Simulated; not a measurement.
Rows from a G0W0 calculation on Sr2Ta2O7 (Cmcm) (G0W0 on LDA, plane waves, PAW; 4×4×2 mesh, 924 empty bands, screening to 120 eV), in eV. Spin-orbit coupling is left out.

| row | k | band | start | Σx | Σc at the solution | Vxc |
| --- | --- | --- | --- | --- | --- | --- |
| A | Γ | c1 | 10.865 | -13.314 | -4.255 | -18.803 |
| B | Γ | c3 | 11.285 | -12.668 | -4.407 | -18.324 |
| C | Γ | c2 | 11.277 | -13.691 | -4.312 | -19.245 |
| D | Γ | v1 | 7.972 | -25.908 | 4.528 | -20.924 |
| E | Γ | v3 | 7.444 | -26.497 | 4.499 | -21.504 |
| F | Γ | v2 | 7.572 | -25.679 | 4.510 | -20.662 |

Question: Work out each quasiparticle level and how far it moved.

The quasiparticle equation reads E = start + Σx + Σc(E) − Vxc.

| row | E (eV) | shift (eV) |
| --- | --- | --- |
| A | 12.100 | +1.235 |
| B | 12.535 | +1.250 |
| C | 12.519 | +1.242 |
| D | 7.516 | −0.457 |
| E | 6.950 | −0.494 |
| F | 7.065 | −0.506 |

The gap over the computed points goes from 2.89 eV to 4.58 eV.

Limits: not at the basis limit; no spin-orbit coupling; coarse k mesh.

Cost of the run (G0W0, LDA, Sr2Ta2O7, 22 atoms, k-mesh 4×4×2, cutoff 420 eV, 924 empty bands, screening cutoff 120 eV, contour deformation): 65 s of wall time on 1 × NVIDIA GB200 (shared by up to 2 runs) with 24 threads of Arm Neoverse V2, shared host.

[Runs of the session that timed out or met a known fault of the program may be left out.]

[Cells called generated may have been cut or substituted from an entry of the Crystallography Open Database or the Materials Project.]

[Hosts, paths, dates, database ids (printed as entryN), source tags and the programs' standing remarks are cut or masked in the printed files.]
